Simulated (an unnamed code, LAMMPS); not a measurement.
# How settings change the result for aqueous K+ and SO4 2-, 1.1 mol of salt per kg of water at 280 K (154 atoms)

Aim: see how far forces, energy, pressure and gap of aqueous K+ and SO4 2-, 1.1 mol of salt per kg of water at 280 K (154 atoms) move when the settings change, and what each change costs. A setting counts as converged where the r.m.s. difference of forces stays under 1 % of the r.m.s. force.

Program: the unnamed code. Level of theory: Kohn-Sham DFT, PBE+D4, PAW (set soft_2), plane waves. Results are calculated unless marked as measured.

**1. Set-up**

The cell holds 154 atoms: 53 O, 1 S, 98 H and 2 K. Cell: a = 11.520 Å, b = 11.520 Å, c = 11.520 Å, α = 90.0°, β = 90.0°, γ = 90.0°. 49 H2O, 2 K+, 1 SO4 2- placed at random, at 1.15 g/cm³; overlaps pushed apart, then 10 ps at 420 K with Joung-Cheatham ions (J. Phys. Chem. B 112, 9020 (2008)); MMFF94 bonds, angles, torsions, charges and radii (Halgren, J. Comput. Chem. 17, 490 (1996)) in harmonic and 12-6 forms; SPC/E water (Berendsen, Grigera and Straatsma, J. Phys. Chem. 91, 6269 (1987)); charges of ions scaled by 0.85. Snapshot after 20 ps at 280 K and fixed volume.

Limits known from the start: The network of contacts between molecules at the start is that of the classical potential that made the cell, and needn't be the one that DFT or experiment would give. The concentration wasn't checked against solubility and may exceed it. The density was typed from a rule of thumb and may lie off the real one at this temperature. Only the Γ point is sampled, in a cell whose shortest periodic width is 12 Å.

**2. The classical run that made the cell**

A classical potential makes the cell.

This step: classical MD, Joung-Cheatham ions (J. Phys. Chem. B 112, 9020 (2008)); MMFF94 bonds, angles, torsions, charges and radii (Halgren, J. Comput. Chem. 17, 490 (1996)) in harmonic and 12-6 forms; SPC/E water (Berendsen, Grigera and Straatsma, J. Phys. Chem. 91, 6269 (1987)); charges of ions scaled by 0.85 (LAMMPS 22 Jul 2025 - Update 4).

in.lmp reads:

```
# aqueous K+ and SO4 2-, 1.1 mol of salt per kg of water
units real
atom_style full
boundary p p p
bond_style harmonic
angle_style harmonic
dihedral_style opls
improper_style harmonic
special_bonds lj 0 0 0.5 coul 0 0 0.75
read_data data.lmp
neigh_modify delay 0 every 1 check yes one 4000
comm_modify cutoff 12.0
timestep 0.5
thermo_style custom step time temp pe press density
thermo_modify norm yes
# push overlapping molecules apart
pair_style soft 2.6
pair_coeff * * 0.0
variable a equal ramp(1,60)
fix ad all adapt 1 pair soft a * * v_a
velocity all create 420 370922 mom yes dist gaussian
fix lim all nve/limit 0.03
fix lan all langevin 420 420 50 370923 zero yes
thermo 1000
run 3000 post no
unfix ad
pair_style lj/cut/coul/long 9.0
pair_modify mix arithmetic tail yes
pair_coeff 1 1 0.0763 3.0960   # O
pair_coeff 2 2 0.2681 3.4180   # S
pair_coeff 3 3 0.1553 3.1660   # O
pair_coeff 4 4 0.0000 1.0000   # H
pair_coeff 5 5 0.4297 2.8384   # K
kspace_style pppm 1.0e-4
# [... 18 lines left out ...]
compute msd all msd com yes
thermo 5000
fix md all nvt temp 280 280 100
run 20000 post no
print "== T280: mean square displacement over the hold $(c_msd[4]:%.2f) A^2"
unfix md
uncompute msd
write_dump all custom T280.dump id type xs ys zs modify sort id
```

On the command line:

```sh
$ lmp -in in.lmp -log none -nocite
```

Numbers of over 12 decimals in the logs are rounded to 6 here.

What it wrote:

```text
LAMMPS (22 Jul 2025 - Update 4)
Reading data file ...
  orthogonal box = (0 0 0) to (11.52017 11.52017 11.52017)
  154 atoms
  orthogonal box = (0 0 0) to (11.52017 11.52017 11.52017)
  102 bonds
  55 angles
   Step          Time           Temp          PotEng         Press         Density
         0   0              420            0.41167661     6398.131       1.1480011
      1000   500            400.72422      1.0874333      31781.201      1.1480011
      2000   1000           368.39048      1.1194615      51916.355      1.1480011
      3000   1500           416.28596      1.0842232      55942.104      1.1480011
PPPM initialization ...
  G vector (1/distance) = 0.31058926
  grid = 8 8 8
  estimated relative force accuracy = 4.5878659e-05
   Step          Time           Temp          PotEng         Press         Density
      3000   1500           416.28596      0.3608825      50042.029      1.1480011
[... 13 lines left out ...]
      2000   1000           417.01104     -5.1832321      5045.9191      1.1480011
   Step          Time           Temp          PotEng         Press         Density
      2000   1000           613.48739     -5.6346541     -2891.5843      1.1480011
[... 5 lines left out ...]
   Step          Time           Temp          PotEng         Press         Density
[... 4 lines left out ...]
   Step          Time           Temp          PotEng         Press         Density
[... 2 lines left out ...]
     25000   24000          328.28276     -5.712356       3156.683       1.1480011
     30000   29000          264.39033     -5.6518028     -2674.9311      1.1480011
     35000   34000          315.45895     -5.6869226     -779.74537      1.1480011
     37000   36000          317.45479     -5.6200877     -3287.3499      1.1480011
== T280: mean square displacement over the hold 15.68 A^2
```

The input also reads data.lmp (atoms, bonds and types; not printed here).

**3. Plane-wave single point**

This run is the reference for what follows, at a cutoff of 420 eV.

input.yaml reads:

```yaml
crystal:
  lattice:
    - [11.52017, 0.0, 0.0]
    - [0.0, 11.52017, 0.0]
    - [0.0, 0.0, 11.52017]
  atoms:
    - { symbol: O, position: [0.53146, 0.91831, 0.63013] }
    - { symbol: S, position: [0.55116, 0.79439, 0.63508] }
    - { symbol: O, position: [0.47832, 0.73592, 0.71884] }
    - { symbol: O, position: [0.5392, 0.74596, 0.5199] }
    - { symbol: O, position: [0.67172, 0.78219, 0.66538] }
    - { symbol: O, position: [0.88647, 0.79741, 0.69532] }
    - { symbol: H, position: [0.80054, 0.79423, 0.70716] }
    - { symbol: H, position: [0.90649, 0.76152, 0.61886] }
    - { symbol: O, position: [0.91185, 0.12304, 0.85143] }
    - { symbol: H, position: [0.83, 0.11423, 0.8239] }
    - { symbol: H, position: [0.94756, 0.04458, 0.86158] }
    - { symbol: O, position: [0.16263, 0.81039, 0.57315] }
    - { symbol: H, position: [0.14794, 0.7383, 0.6192] }
    - { symbol: H, position: [0.14522, 0.87999, 0.62202] }
    - { symbol: O, position: [0.2167, 0.47701, 0.32933] }
    - { symbol: H, position: [0.2204, 0.50075, 0.41275] }
    - { symbol: H, position: [0.14129, 0.50308, 0.29515] }
    - { symbol: O, position: [0.3413, 0.41038, 0.91314] }
    - { symbol: H, position: [0.37572, 0.45429, 0.84664] }
    - { symbol: H, position: [0.39725, 0.40982, 0.9795] }
    - { symbol: O, position: [0.50966, 0.19402, 0.50276] }
    - { symbol: H, position: [0.55072, 0.23475, 0.43803] }
    - { symbol: H, position: [0.54433, 0.21799, 0.57864] }
    - { symbol: O, position: [0.35108, 0.55401, 0.54558] }
    - { symbol: H, position: [0.40361, 0.52153, 0.48458] }
    - { symbol: H, position: [0.39443, 0.61239, 0.59299] }
    - { symbol: O, position: [0.38622, 0.94112, 0.05274] }
    - { symbol: H, position: [0.36274, 0.87315, 0.00413] }
    - { symbol: H, position: [0.39562, 0.01102, 0.00213] }
    - { symbol: O, position: [0.95259, 0.06153, 0.41866] }
    - { symbol: H, position: [0.01745, 0.00497, 0.42999] }
    - { symbol: H, position: [0.88208, 0.03355, 0.46086] }
    [... 116 atom lines left out ...]
    - { symbol: H, position: [0.92286, 0.42383, 0.90092] }
    - { symbol: O, position: [0.14818, 0.58859, 0.67902] }
    - { symbol: H, position: [0.22126, 0.55433, 0.64709] }
    - { symbol: H, position: [0.14231, 0.57046, 0.7637] }
    - { symbol: K, position: [0.02828, 0.27163, 0.55002] }
    - { symbol: K, position: [0.59116, 0.94157, 0.40956] }
kpoints:
  mp_grid: { grid: [1, 1, 1] }
hamiltonian:
  xc: pbe
  dispersion: d4
scf:
  occupations: { method: gaussian, width: 0.05 }
output:
  forces: true
  stress: true
  populations: true
  dos:
    method: { smearing: { sigma: 0.1 } }
    de: 0.1
    projected: { site_lists: { H: [H], K: [K], O: [O], S: [S] } }
  eigenvalues: true
  write_density: true
  write_potential: true
  volumetric_format: npy
  elf: true
```

On the command line:

```sh
$ dft run input.yaml --threads 4 --pin off --max-ram 8192MiB --backend cpu --events-out ev --progress --plain --runs-dir out
```

What it wrote:

```text
Engine: dft, aarch64-unknown-linux-gnu
Pseudopotentials: kind: paw
Pseudopotential: O, paw, valence charge 6, recommended cutoff 420 eV (normal), O.paw
Pseudopotential: S, paw, valence charge 6, recommended cutoff 420 eV (normal), S.paw
Pseudopotential: H, paw, valence charge 1, recommended cutoff 420 eV (normal), H.paw
Pseudopotential: K, paw, valence charge 9, recommended cutoff 420 eV (normal), K.paw
Functional definition: PBE
  parameter kappa = 0.804
  parameter beta = 0.066725
  exchange = pbe_x(kappa = kappa, mu = beta*pi^2/3)
  correlation = pbe_c(beta = beta)
Crystal: 154 atoms, lattice volume = 1528.891 Å³
Basis set: ecut = 420 eV, 29855 PW (Γ), exchange–correlation on 160×160×160 points (8 copies of the dense FFT grid, shifted against one another)
Bands: 374, of which v1, the nominal top of the filled ones, is band 220 counted from 1 (219 counted from 0)
Symmetry: 1 space group operations
Space group: P1 (ITA 1), of the structure as read, at distance tolerance 1.2e-4 Å
k-points: 1
Non-local potential: O, projectors of the file, l = 0: 2, l = 1: 2, l = 2: 1
Non-local potential: S, projectors of the file, l = 0: 2, l = 1: 2, l = 2: 2
Non-local potential: H, projectors of the file, l = 0: 2, l = 1: 1
Non-local potential: K, projectors of the file, l = 0: 3, l = 1: 2, l = 2: 2
PAW form: soft (Blöchl's): semilocal exchange-correlation on the pseudo side does not see the compensation charge
PAW one-centre angular grid: O, 110 points (default); XC on 64 Gauss nodes
PAW one-centre angular grid: S, 110 points (default); XC on 64 Gauss nodes
PAW one-centre angular grid: H, 110 points (default); XC on 64 Gauss nodes
PAW one-centre angular grid: K, 110 points (default); XC on 64 Gauss nodes
Initial density: superposition of atomic densities (neutral atoms: chi_scale 0, normalization atom), corrected by the library's trained network
Initial wavefunctions: pseudopotential atomic-orbital guess
Functional: x = pbe(κ = 0.804, μ = 0.219515), c = pbe(β = 0.066725)
SCF iter   1: F=—  HF=-35633.929392 eV  |F-HF|=—  |Δ(HF+E_count)|=         —  Δρ=2.82e-3  dr2=1.19e-1  ethr=1.77e-3  ⟨swp⟩=6.0  Hψ=1752  notcnv=0  defer=85
preconditioner: auto → Resta (q_TF=auto, 2.217 Å⁻¹)  ε∞=2.3  [insulator: Δε(μ)=4.099 eV  Ē_g=17.667 eV  σ=0.050 eV  W_gap=1.00  n_scr=256 (ndim 8)  ℏωp=19.8 eV  f_vac=0.249  D(μ)=0.00/eV (n_scr^D=0)  ε∞_Penn≈2.3]
SCF iter   2: F=—  HF=-35633.851281 eV  |F-HF|=—  |Δ(HF+E_count)|=   7.81e-2  Δρ=1.38e-3  dr2=2.65e-2  ethr=2.70e-5  ⟨swp⟩=2.0  Hψ=654  notcnv=0  defer=147
SCF iter   3: F=—  HF=-35633.832973 eV  |F-HF|=—  |Δ(HF+E_count)|=   1.83e-2  Δρ=6.27e-4  dr2=6.75e-3  ethr=6.01e-6  ⟨swp⟩=2.0  Hψ=450  notcnv=0  defer=147
SCF iter   4: F=—  HF=-35633.831121 eV  |F-HF|=—  |Δ(HF+E_count)|=   1.85e-3  Δρ=1.59e-4  dr2=5.25e-4  ethr=1.54e-6  ⟨swp⟩=2.0  Hψ=444  notcnv=0  defer=147
SCF iter   5: F=—  HF=-35633.831184 eV  |F-HF|=—  |Δ(HF+E_count)|=   6.26e-5  Δρ=7.46e-5  dr2=8.43e-5  ethr=1.19e-7  ⟨swp⟩=2.0  Hψ=443  notcnv=0  defer=147
SCF iter   6: F=—  HF=-35633.830864 eV  |F-HF|=—  |Δ(HF+E_count)|=   3.19e-4  Δρ=4.06e-5  dr2=2.03e-5  ethr=1.92e-8  ⟨swp⟩=2.0  Hψ=591  notcnv=0  defer=148
SCF iter   7: F=—  HF=-35633.830861 eV  |F-HF|=—  |Δ(HF+E_count)|=   2.94e-6  Δρ=1.12e-5  dr2=1.55e-6  ethr=4.61e-9  ⟨swp⟩=2.0  Hψ=444  notcnv=0  defer=148
SCF iter   8: F=—  HF=-35633.830862 eV  |F-HF|=—  |Δ(HF+E_count)|=   5.78e-7  Δρ=5.00e-6  dr2=3.28e-7  ethr=3.53e-10  ⟨swp⟩=3.0  Hψ=497  notcnv=0  defer=148
SCF iter   9: F=-35633.830862 eV  HF=-35633.830862 eV  |F-HF|=6.37e-9  |Δ(HF+E_count)|=   5.60e-9  Δρ=1.49e-6  dr2=2.87e-8  ethr=2.27e-11  ⟨swp⟩=20.0  Hψ=3355  notcnv=0
WARN: dispersion: an atom stands within reach of a switch of its C6 between two reference coordination numbers of its element: through that C6 alone, e_disp changes by 0.025 eV or more while the distances to its neighbours run over a stretch of 0.05 Å that contains this geometry (sites counted from 0 in the run's list of atoms or, [...]
SCF 1 converged in 9 iterations: F = -35633.830862 eV  dr2 = 2.87e-8
  greatest PAW one-centre occupation: 0.988 electrons in one spin orbital (limit 2), on the K atom at site 153 (counted from 0), in its partial waves of l = 0
WARN: The input density's exchange-correlation potential varies sharply where the density is thin. Do not read a vacuum level from v_tot or v_xc, or from such a field of the output density. On a cell that repeats whose density bears no net charge and no dipole along the vacuum's axis use v_es (v_loc + v_h of the components); [...]
SCF converged after 9 iterations
Free energy (F): -35633.830862 eV
Harris-Foulkes:  -35633.830862 eV  (|F-HF|=6.37e-9)
Internal energy: -35633.830862 eV  (E = F + TS)
E sigma→0 (E₀):  -35633.830862 eV
Fermi energy:    0.443693 eV
--- Per-component energies (eV) ---
  E_band       = -4124.358400
  E_kinetic    = 11239.020925
  E_local      = -35236.443268  (includes V_loc(G=0)·N_el)
  E_nonlocal   = 2765.450501
  E_hartree    = 12823.320477
  E_xc         = -5115.130372
  E_vxc        = -6484.724815  (∫ρ·V_xc dr)
  E_paw        = -10623.530894  (= ΣΔE_a)
  E_vpaw       = -2054.322799  (= ΣTr[D̂ρ^β])
  E_aug_tail   = 0.019314  (compensation charges beyond the density's cutoff)
  E_ewald      = -11481.171292
  E_disp       = -5.366254  (pairwise vdW)
  E_smearing   = -0.000000  (= −TS)
  E_closure    = 0.000000  (closes the sum)
  Σ components = -35633.830862   (vs F -35633.830862, Δ=0.00e0)
--- Forces (eV/Å), atoms counted from 1 ---
  atom   1  O     -1.59759887     2.56218678    -0.09454842
  atom   2  S      0.97722724     0.89607354     0.28186360
  atom   3  O     -1.85266180    -1.13066059     1.47546738
  atom   4  O     -0.66402442    -0.98220101    -2.11448859
  atom   5  O      2.75135606    -1.39864907     1.09477767
  atom   6  O      0.32282268    -0.31106530    -0.55466751
  atom   7  H      0.69589374    -0.25393609    -0.53481027
  atom   8  H     -0.49319381     0.53279979     1.23570464
  atom   9  O     -0.75950264     0.16413671    -0.41078190
  atom  10  H      1.22556354    -0.28139919     0.32753915
  atom  11  H     -0.91632095     0.08152188     0.19239540
  atom  12  O     -0.31427021    -0.25190075     0.39028268
  atom  13  H      0.24686571     0.60810463     0.06506634
  atom  14  H     -0.03980391    -0.44805604    -0.15791847
[...]
atom 153  K      0.01232061    -0.31262406     0.05869785
  atom 154  K      0.33372575     0.31779537    -0.45395432
  max |Σ_I F_I| component: 5.70e-5 eV/Å
--- Stress (GPa, compression-positive) ---
       -1.263716       0.642839       0.633299
        0.642839      -1.755330      -0.590642
        0.633299      -0.590642      -2.076771
  P = ⅓ Tr σ = -1.6986 GPa (-16.986 kbar)
--- Band table (eV) ---
  k-point 0: bands = ["-29.1288", "-28.8614", "-25.6818", "-21.5092", [... 358 levels ...], "11.2627", "11.2987", "11.3335", "11.3826", "11.4133", "11.4772", "11.4967", "11.5363", "11.6059", "11.6355", "11.6538", "11.6780"]
--- Löwdin populations: 154 sites ---
  site symbol       q [e]
     0      O      6.7921
     1      S      3.4398
     2      O      6.7774
[...]
153      K      8.1617
  spilling = 0.011198 (of n_electrons = 440.000000)
```

Wall time 24 s (4 threads of Arm Neoverse V2, shared host); peak memory 1.9 GiB; 92 s of CPU time.

The column dr2 measures how far the density is from self-consistency, as an energy; F and HF (Harris–Foulkes) agree once it is small.

The program notes that the dispersion model switches parameters near this geometry and the exchange-correlation potential is rough where the density is thin.

The run gave:

```
free energy                                      : -35633.8309 eV
free energy per atom                             : -231.3885 eV/atom
SCF cycles                                       : 9
pressure                                         : -1.699 GPa
r.m.s. force component                           : 0.5782 eV/Å
longest force                                    : 3.275 eV/Å
Fermi energy                                     : 0.4437 eV
gap (highest filled to lowest empty level) : 3.989 eV
spilling of the projection                       : 0.0112
```

The r.m.s. force component of 0.58 eV/Å and the pressure of -1.7 GPa set the scale for the differences below.

**4. Functional revPBE+D4**

This functional strengthens the gradient correction of exchange, which tends to weaken binding against PBE. Besides, the parameters of the dispersion term change with the functional.

This step: Kohn-Sham DFT, revPBE+D4, PAW (set soft_2), plane waves (unnamed code).

Changes to input.yaml since step 3:

```diff
@@ -10,3 +10,3 @@
 hamiltonian:
-  xc: pbe
+  xc: revpbe
   dispersion: d4
@@ -23,5 +23 @@
   eigenvalues: true
-  write_density: true
-  write_potential: true
-  volumetric_format: npy
-  elf: true
```

What it wrote:

```text
[...]
Crystal: 154 atoms, lattice volume = 1528.891 Å³
Basis set: ecut = 420 eV, 29855 PW (Γ), exchange–correlation on 160×160×160 points (8 copies of the dense FFT grid, shifted against one another)
Bands: 374, of which v1, the nominal top of the filled ones, is band 220 counted from 1 (219 counted from 0)
Symmetry: 1 space group operations
[...]
k-points: 1
[...]
SCF iter   1: F=—  HF=-35725.416084 eV  |F-HF|=—  |Δ(HF+E_count)|=         —  Δρ=4.23e-3  dr2=2.20e-1  ethr=1.77e-3  ⟨swp⟩=6.0  Hψ=1752  notcnv=0  defer=86
[...]
SCF iter   8: F=—  HF=-35725.288879 eV  |F-HF|=—  |Δ(HF+E_count)|=   7.98e-7  Δρ=5.08e-6  dr2=3.35e-7  ethr=5.22e-10  ⟨swp⟩=2.0  Hψ=444  notcnv=0  defer=148
SCF iter   9: F=-35725.288879 eV  HF=-35725.288879 eV  |F-HF|=1.08e-8  |Δ(HF+E_count)|=   5.07e-8  Δρ=1.95e-6  dr2=4.47e-8  ethr=2.27e-11  ⟨swp⟩=16.0  Hψ=2482  notcnv=0
[...]
SCF 1 converged in 9 iterations: F = -35725.288879 eV  dr2 = 4.47e-8
[...]
SCF converged after 9 iterations
Free energy (F): -35725.288879 eV
[...]
Internal energy: -35725.288879 eV  (E = F + TS)
E sigma→0 (E₀):  -35725.288879 eV
Fermi energy:    0.682386 eV
[...]
Σ components = -35725.288879   (vs F -35725.288879, Δ=0.00e0)
--- Forces (eV/Å), atoms counted from 1 ---
  atom   1  O     -1.63471368     2.70366851    -0.09526651
  atom   2  S      0.98135343     0.85974005     0.34851021
  atom   3  O     -1.95025841    -1.16405383     1.53653072
  atom   4  O     -0.66423646    -1.06530049    -2.22972028
[...]
atom 154  K      0.36184812     0.33653871    -0.48628694
  max |Σ_I F_I| component: 1.26e-4 eV/Å
--- Stress (GPa, compression-positive) ---
       -1.071983       0.665940       0.646149
        0.665941      -1.622815      -0.621698
        0.646149      -0.621698      -1.946019
  P = ⅓ Tr σ = -1.5469 GPa (-15.469 kbar)
--- Band table (eV) ---
[...]
--- Löwdin populations: 154 sites ---
  site symbol       q [e]
     0      O      6.7969
     1      S      3.4363
     2      O      6.7819
[...]
153      K      8.1539
  spilling = 0.011333 (of n_electrons = 440.000000)
```

Run time: 23 s. Hardware: 4 threads; peak memory 1.9 GiB; 87 s of CPU time.

Forces differ from the reference by 57 meV/Å r.m.s., 9.8 % of their size; the pressure by +0.15 GPa and the gap by +0.23 eV. The program warns that the dispersion model switches parameters near this geometry, so part of the change in forces and pressure may be an artefact.

(Continued in part 2 of 4.)

[Logs are printed without paths, hosts, clocks, repeated set-up lines and the standing remarks that a program may print on its own settings, such as how far it seeks lower states.]

[Hosts, paths, dates, database ids (printed as entryN), source tags and the programs' standing remarks are cut or masked in the printed files.]

[The MMFF94 radii named for the starting cell were scaled by 0.96; in molecules described by MMFF94, hydrogen bound to N, O or S took a small fixed 12-6 site in their place.]
